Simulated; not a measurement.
# Where V_Zr-V_O puts its levels in the gap of ZrO2 (Pca2_1)

Charge states of V_Zr-V_O in ZrO2 (Pca2_1), set against the band edges. Model: a cell of 96 host atoms with 1 Zr and 1 O taken out.

Program: an electronic-structure code. Level of theory: place-levels on PBEsol runs: charge-transition levels and formation energies with image-charge correction and potential alignment at the atomic sites; PAW set soft_1. Results are calculated unless marked as measured.

### 1. Set-up

The cell holds 94 atoms: 31 Zr and 63 O. Cell: a = 10.514 Å, b = 11.386 Å, c = 10.141 Å, α = 90.0°, β = 90.0°, γ = 62.5°. It derives from ZrO2 (space group Pca2_1). Nearest the centre at fractional (0.550, 0.451, 0.589): O42 at 2.23 Å, O91 at 2.34 Å, O36 at 2.39 Å, O86 at 2.63 Å, O93 at 2.82 Å, Zr4 at 2.86 Å, O84 at 2.87 Å, Zr77 at 2.89 Å.

Screening for the image-charge correction: ε∞ = (5.41, 5.73, 5.43), ε0 = (22.67, 29.02, 27.41), from a response run on this crystal (DFPT, PBEsol) at that run's own cell.

The cell's shortest repeat is 10.1 Å.

### 2. The runs of each charge state

A transition level is the Fermi level at which two charge states cost the same, so each charge needs its own total energy, at its own relaxed structure.

Each atom starts 0.05 Å or so off its site in a random direction. Forces are taken at one point at (¼, ¼, ¼). The cell holds 3 electrons more than the neutral one, with a uniform background that keeps it neutral on the whole. The electron count is odd, so at least one spin is unpaired; this run locks the moment at 1 μB.

The sampling was tested on the host first: at the k-points planned (1x1x1 shifted 0.25 0.25 0.25) its energy lies 0.000 eV an atom from the dense-mesh value, under the bound of 0.02 eV set for this test; that bounds the host's error, not the defect's.

One of the inputs; charge, spin and start change from state to state.

The input, qm3_M1.relax/input.yaml:

```yaml
crystal:
  lattice:
    - [5.25687232, 0.0, 0.0]
    - [5.25687232, 10.1001496, 0.0]
    - [0.0, 0.0, 5.07055471]
  atoms:
    - { symbol: Zr, position: [0.16486166, 0.86641349, 0.74732522] }
    - { symbol: Zr, position: [0.66486166, 0.36641349, 0.74732522] }
    - { symbol: Zr, position: [0.39768863, 0.13358651, 0.74732522] }
    - { symbol: Zr, position: [0.89768863, 0.63358651, 0.74732522] }
    - { symbol: Zr, position: [0.33513834, 0.63358651, 0.24732522] }
    - { symbol: Zr, position: [0.83513834, 0.13358651, 0.24732522] }
    - { symbol: Zr, position: [0.10231137, 0.36641349, 0.24732522] }
    - { symbol: Zr, position: [0.60231137, 0.86641349, 0.24732522] }
    - { symbol: O, position: [0.500915, 0.73094175, 0.50007719] }
    - { symbol: O, position: [1.000915, 0.23094175, 0.50007719] }
    - { symbol: O, position: [0.40211746, 0.96502243, 0.60859858] }
    - { symbol: O, position: [0.90211746, 0.46502243, 0.60859858] }
    - { symbol: O, position: [0.33216231, 0.53497757, 0.60859858] }
    - { symbol: O, position: [0.83216231, 0.03497757, 0.60859858] }
    - { symbol: O, position: [0.4627985, 0.26905825, 0.50007719] }
    - { symbol: O, position: [0.9627985, 0.76905825, 0.50007719] }
    - { symbol: O, position: [0.16783769, 0.96502243, 0.10859858] }
    - { symbol: O, position: [0.66783769, 0.46502243, 0.10859858] }
    - { symbol: O, position: [-0.000915, 0.76905825, 7.719e-05] }
    - { symbol: O, position: [0.499085, 0.26905825, 7.719e-05] }
    - { symbol: O, position: [0.09788254, 0.53497757, 0.10859858] }
    - { symbol: O, position: [0.59788254, 0.03497757, 0.10859858] }
    - { symbol: O, position: [0.0372015, 0.23094175, 7.719e-05] }
    - { symbol: O, position: [0.5372015, 0.73094175, 7.719e-05] }
  supercell: [2, 1, 2]
  defects: [{ vacancy: 78 }, { vacancy: 92 }]
total_charge: -3
basis:
  ecutwfc: 420
  xc_grid: 2
hamiltonian:
  xc: pbesol
  pseudopotentials: { kind: paw, paw: { folder: soft_1 }, xc_functional: pbe }
kpoints:
  mp_grid: { grid: [1, 1, 1], shift: [0.25, 0.25, 0.25] }
magnetization:
  spin_polarized: true
  initial_magnetization: 1
  spin_locking: { lock_magnetization: hard }
scf:
  occupations: { method: fixed }
  max_iter: 60
output:
  forces: true
  charged_corrections:
    epsilon: [5.41, 5.73, 5.43]
    static_epsilon: [22.67, 29.02, 27.41]
    defect_position: [0.550048, 0.450696, 0.588981]
relax:
  f_tol: 0.02
  max_steps: 80
  random_displacement: { amplitude: 0.05, seed: 7929 }
checkpoint:
  write: "../qm3_M1.relax.run"
  compress: false
  write_wavefunctions: true
  write_every: 100000
```

Launch:

```
$ dft run input.yaml --threads 4 --pin off --max-ram 15073MiB --backend cpu --events-out ev --progress --plain --runs-dir out
```

The relaxed structure is kept and the sampling changed to a 2×2×2 shifted mesh.

The run of this state that the levels use, under PBEsol:

The input, qm3_M1.point/input.yaml:

```yaml
crystal:
  checkpoint: "../qm3_M1.relax.run"
  host: checkpoint
total_charge: -3
basis:
  ecutwfc: 420
  xc_grid: 2
hamiltonian:
  xc: pbesol
  pseudopotentials: { kind: paw, paw: { folder: soft_1 }, xc_functional: pbe }
kpoints:
  mp_grid: { grid: [2, 2, 2], shift: [0.5, 0.5, 0.5] }
magnetization:
  spin_polarized: true
  initial_magnetization: 1
  spin_locking: { lock_magnetization: hard }
scf:
  occupations: { method: fermi_dirac, width: 0.01 }
  max_iter: 60
output:
  forces: true
  eigenvalues: true
  charged_corrections:
    epsilon: [5.41, 5.73, 5.43]
    static_epsilon: [22.67, 29.02, 27.41]
    defect_position: [0.550048, 0.450696, 0.588981]
  eigenstates: { localisation: true }
  populations: true
  efg: {}
checkpoint:
  read: "../qm3_M1.relax.run"
  write: "../qm3_M1.point.run"
  compress: false
  write_wavefunctions: false
  write_every: 100000
```

Relaxations under PBEsol at one point at (¼, ¼, ¼); times on 4 threads of Arm Neoverse V2, shared host:

```tsv
charge	moment (μB)	occupations	outcome	steps	largest displacement against the far atoms (Å)	time
−3	1	fixed	converged	7	0.54	5.4 min
−2	0	fixed	converged	8	0.60	3.3 min
−2	2	fixed	converged	14	0.80	14 min
−1	1	fixed	converged	14	0.83	14 min
0	0	fixed	converged	17	1.13	8.8 min
0	2	fixed	converged	12	0.83	15 min
+1	1	fixed	converged	11	0.84	17 min
```

Single points under PBEsol at a 2×2×2 shifted mesh; times on 4 threads of Arm Neoverse V2, shared host:

```tsv
charge	moment (μB)	occupations	outcome	time
−3	1	fermi-dirac	converged	7 min
−2	0	fermi-dirac	converged	3.4 min
−2	2	fermi-dirac	converged	7 min
−1	1	fermi-dirac	converged	5.3 min
0	0	fermi-dirac	converged	3.1 min
0	2	fermi-dirac	converged	7.6 min
+1	1	fermi-dirac	converged	6.7 min
```

Distances (Å) from the ideal centre to the nearest atoms after relaxation with PBEsol:

```tsv
charge	moment (μB)	1.	2.	3.	4.	5.	6.
−3	1	O 2.29	O 2.55	O 2.71	O 2.88	O 2.92	Zr 2.95
−2	0	O 2.25	O 2.54	O 2.71	O 2.85	O 2.92	O 2.95
−2	2	O 2.25	O 2.54	O 2.71	O 2.86	Zr 2.95	Zr 2.97
−1	1	O 2.21	O 2.54	O 2.71	O 2.77	O 2.96	Zr 3.03
0	0	O 2.17	O 2.53	O 2.68	O 2.71	O 2.97	Zr 3.01
0	2	O 2.21	O 2.53	O 2.72	O 2.74	O 2.97	Zr 3.03
+1	1	O 2.20	O 2.50	O 2.69	O 2.76	O 2.98	Zr 3.03
```

### 3. Levels against the band edges, PBEsol

A charged cell interacts with its images and the background, and its potential has another zero than the host's. place-levels removes the first by a point-charge model, screened by the static dielectric constant since the ions have relaxed around the charge, and the second by comparing potentials at atoms far from the defect.

The host is a run of the defect-free crystal in the same cutoffs, grids and k-points, so that basis and sampling errors cancel in part in the differences. Its band edges come from a run of the primitive cell that searches the zone for them. The host is run in a cell of 24 atoms on a matching mesh. Chemical potentials are energies per atom of Zr (hcp) and O (O2 molecule), run with the same functional and cutoff.

The input, levels.point.yaml:

```yaml
host:
  run: host.point.run
  levels_from: { run: edges.point.run }
states: [qm3_M1.point.run, qm2.point.run, qm2_M2.point.run, qm1_M1.point.run, q0.point.run, q0_M2.point.run, qp1_M1.point.run]
geometry_from:
  qm3_M1.point.run: qm3_M1.relax.run
  qm2.point.run: qm2.relax.run
  qm2_M2.point.run: qm2_M2.relax.run
  qm1_M1.point.run: qm1_M1.relax.run
  q0.point.run: q0.relax.run
  q0_M2.point.run: q0_M2.relax.run
  qp1_M1.point.run: qp1_M1.relax.run
  host.point.run: host.relax.run
chemical_potentials:
  Zr:
    energy: -4128.657741
    dataset: "<sha256 of the dataset>"
  O:
    energy: -558.291301
    dataset: <sha256 of the dataset>
epsilon: [5.41, 5.73, 5.43]
static_epsilon: [22.67, 29.02, 27.41]
vertical:
  - { from: qm3_M1.point.run, to: qm3_M1.point_neutral.run }
  - { from: qm2.point.run, to: qm2.point_neutral.run }
  - { from: qm2_M2.point.run, to: qm2_M2.point_neutral.run }
  - { from: qm1_M1.point.run, to: qm1_M1.point_neutral.run }
  - { from: qp1_M1.point.run, to: qp1_M1.point_neutral.run }
```

Launch:

```
$ dft place-levels levels.point.yaml -- --threads 4 --pin off --max-ram 15073MiB
```

Numbers of over 12 decimals in the logs are rounded to 6 here.

The log of the run:

```text
[... repeated set-up lines and file paths are left out, and long positions are rounded to six places ...]
(+1/0) 0.753 eV beneath the valence edge (-0.781 eV without the band-filling correction), in the valence band
(0/-1) 0.822 eV above the valence edge, 3.041 eV under the conduction edge; not on the lower envelope
(-1/-2) 0.384 eV above the valence edge, 3.479 eV under the conduction edge; not on the lower envelope
(-2/-3) 3.796 eV above the valence edge, 0.067 eV under the conduction edge
(0/-2) 0.603 eV above the valence edge, 3.260 eV under the conduction edge: charges between them are lowest nowhere
formation energy of charge +1: +15.113 eV with the Fermi level at the valence edge
formation energy of charge 0: +14.360 eV with the Fermi level at the valence edge
formation energy of charge -1: +15.182 eV with the Fermi level at the valence edge
formation energy of charge -2: +15.566 eV with the Fermi level at the valence edge
formation energy of charge -3: +19.362 eV with the Fermi level at the valence edge
vertical -3 to 0: no energy, since no alignment is typed
  the change from vertical[0].from (qm3_M1.point.run) to vertical[0].to (qm3_M1.point_neutral.run): by its spins about the atoms it stands at 0.552 0.656 0.505, with an rms radius of about 3.2 Å (1.7 1.5 2.3 Å across the planes of the cell's vectors); [...]
vertical -2 to 0: no energy, since no alignment is typed
  the change from vertical[1].from (qm2.point.run) to vertical[1].to (qm2.point_neutral.run): by its potential at epsilon [5.41, 5.73, 5.43] it stands at 0.483 0.274 0.831, with an rms radius of about 5.8 Å (2.8 3.2 3.9 Å across the planes of the cell's [...]
vertical -2 to 0: no energy, since no alignment is typed
  the change from vertical[2].from (qm2_M2.point.run) to vertical[2].to (qm2_M2.point_neutral.run): by its potential at epsilon [5.41, 5.73, 5.43] it stands at 0.540 0.586 0.551, with an rms radius of about 3.7 Å (1.8 2.2 2.4 Å across the planes of the cell's [...]
vertical -1 to 0: no energy, since no alignment is typed
  the change from vertical[3].from (qm1_M1.point.run) to vertical[3].to (qm1_M1.point_neutral.run): by its potential at epsilon [5.41, 5.73, 5.43] it stands at 0.490 0.371 0.880, with an rms radius of about 6.2 Å (2.9 2.9 4.6 Å across the planes of the cell's [...]
vertical +1 to 0: no energy, since no alignment is typed
  the change from vertical[4].from (qp1_M1.point.run) to vertical[4].to (qp1_M1.point_neutral.run): by its potential at epsilon [5.41, 5.73, 5.43] it stands at 0.633 0.189 0.676, with an rms radius of about 3.6 Å (2.1 1.7 2.4 Å across the planes of the cell's [...]
  edges by pbesol of host.levels_from (edges.point.run), its mesh sampled to repeats of 26.28 Å (the valence edge +0.123 eV and the conduction edge -0.031 eV from those of the host's own run), gap 3.863 eV; the host is sampled to repeats of 22.77 Å
  the defect's cells are sampled to repeats of 22.77 Å, like sampling
  charge +1: -163493.1049 eV with its correction of -0.482 eV, at epsilon [22.67, 29.02, 27.41], aligned at sites: -0.5581 eV, mean over 46 atomic sites at or beyond 5.07 Å from the defect at [0.5500, 0.4507, 0.5890], with -0.002788 for the charge's moments [...]
  charge 0: +0.000 eV for its dipole among its images, +1.981 omitted
  charge -1: -163470.7794 eV with its correction of +0.575 eV, at epsilon [22.67, 29.02, 27.41], aligned at sites: -0.4985 eV, mean over 46 atomic sites at or beyond 5.07 Å from the defect at [0.5500, 0.4507, 0.5890], with -0.005863 for the charge's moments [...]
  charge -2: -163459.2530 eV with its correction of +1.191 eV, at epsilon [22.67, 29.02, 27.41], aligned at sites: -0.4426 eV, mean over 46 atomic sites at or beyond 5.07 Å from the defect at [0.5500, 0.4507, 0.5890], with +0.005150 for the charge's moments [...]
  charge -3: -163444.3151 eV with its correction of +1.983 eV, at epsilon [22.67, 29.02, 27.41], aligned at sites: -0.4312 eV, mean over 46 atomic sites at or beyond 5.07 Å from the defect at [0.5500, 0.4507, 0.5890], with +0.003405 for the charge's moments [...]
  charge 0: states[5] (q0_M2.point.run) stands 0.713 eV higher, with a moment of 2.00 μB against 0.00
  states[5] (q0_M2.point.run): levels filled in part (TS 0.001 eV): its energy is of no whole electron's
  charge -2: states[2] (qm2_M2.point.run) stands 3.391 eV higher, with a moment of 2.00 μB against 0.00
  of states[6] (qp1_M1.point.run): it parts from the run at its places by a charge that spreads by about 2.4 Å along one vector (1.8 Å or more is wide), by its potential at epsilon [5.41, 5.73, 5.43], taken for that of held ions (one typed too small widens [...]
  of states[4] (q0.point.run): its alignment with the host at atomic sites is doubtful: the mean over the far sites moves by -0.1144 eV from their farther parts to their nearer, more than 0.05 eV. [...]
  of states[3] (qm1_M1.point.run): it parts from the run at its places by a charge that spreads by about 4.6 Å along one vector (1.8 Å or more is wide), by its potential at epsilon [5.41, 5.73, 5.43], taken for that of held ions (one typed too small widens [...]
  of states[1] (qm2.point.run): it parts from the run at its places by a charge that spreads by about 3.9 Å along one vector (1.8 Å or more is wide), by its potential at epsilon [5.41, 5.73, 5.43], taken for that of held ions (one typed too small widens it), [...]
  of states[0] (qm3_M1.point.run): it parts from the run at its places by a charge that spreads by about 2.3 Å along one vector (1.8 Å or more is wide), by the spins about the atoms, where the cell does not tell a trapped carrier from a band state. [...]
  of states[5] (q0_M2.point.run): the far atoms show a dipole or second moment of the defect's charge, for which the correction takes or leaves out 0.211 eV: further moments aren't read, and the relaxed atoms' own pattern can pass for one, so compare a larger [...]
  of states[2] (qm2_M2.point.run): it parts from the run at its places by a charge that spreads by about 2.4 Å along one vector (1.8 Å or more is wide), by its potential at epsilon [5.41, 5.73, 5.43], taken for that of held ions (one typed too small widens [...]
  of vertical[0].from (qm3_M1.point.run): its displacements don't fall off away from the defect: farther atoms stand 0.036 Å off the host's places. [...]
  vertical[0].to (qm3_M1.point_neutral.run): levels filled in part (TS 0.021 eV): its energy is of no whole electron's
  of vertical[0].to (qm3_M1.point_neutral.run): its displacements don't fall off away from the defect: farther atoms stand 0.036 Å off the host's places. [...]
  of vertical[1].from (qm2.point.run): its displacements don't fall off away from the defect: farther atoms stand 0.049 Å off the host's places. [...]
  vertical[1].to (qm2.point_neutral.run): levels filled in part (TS 0.022 eV): its energy is of no whole electron's
  of vertical[1].to (qm2.point_neutral.run): its displacements don't fall off away from the defect: farther atoms stand 0.049 Å off the host's places. [...]
  of vertical[2].from (qm2_M2.point.run): its moments differ from the host's by 1.6 Bohr magnetons in all (their sizes sum to 1.6), and by over 0.25 at 2 of the sites, 1 far from the defect: check that it is in the host's magnetic order and in its lowest [...]
  vertical[2].to (qm2_M2.point_neutral.run): levels filled in part (TS 0.013 eV): its energy is of no whole electron's
  of vertical[2].to (qm2_M2.point_neutral.run): 1 atoms far from the defect have another moment or other orbitals than at the change's other end, and its energy holds that difference: end both runs in one magnetic state
  of vertical[3].from (qm1_M1.point.run): its moments differ from the host's by 1.0 Bohr magnetons in all (their sizes sum to 1.0), and by over 0.25 at 2 of the sites, 1 far from the defect: check that it is in the host's magnetic order and in its lowest [...]
  vertical[3].to (qm1_M1.point_neutral.run): levels filled in part (TS 0.011 eV): its energy is of no whole electron's
  of vertical[3].to (qm1_M1.point_neutral.run): 1 atoms far from the defect have another moment or other orbitals than at the change's other end, and its energy holds that difference: end both runs in one magnetic state
  of vertical[4].from (qp1_M1.point.run): its moments differ from the host's by 2.7 Bohr magnetons in all (their sizes sum to 2.7), and by over 0.25 at 4 of the sites, 1 far from the defect: check that it is in the host's magnetic order and in its lowest [...]
  vertical[4].to (qp1_M1.point_neutral.run): levels filled in part (TS 0.021 eV): its energy is of no whole electron's
  of vertical[4].to (qp1_M1.point_neutral.run): 1 atoms far from the defect have another moment or other orbitals than at the change's other end, and its energy holds that difference: end both runs in one magnetic state
```

The job ended after 0.77 s (4 threads of Arm Neoverse V2, shared host).

(Part 1 of 2 ends here.)

[Logs are printed without paths, hosts, clocks, repeated set-up lines and the standing remarks that a program may print on its own settings, such as how far it seeks lower states.]

[Hosts, paths, dates, database ids (printed as entryN), source tags and the programs' standing remarks are cut or masked in the printed files.]

[Where a table of states has a column of steps, it counts the stored structures, which are thinned; the runs took as many ionic steps or more.]

[A defect's name tells the site on which it was built; relaxed atoms can leave that site.]

[For some hosts the program warned that the k-mesh of the response run may be too coarse for force constants and the static dielectric constant; such warnings are not shown here.]
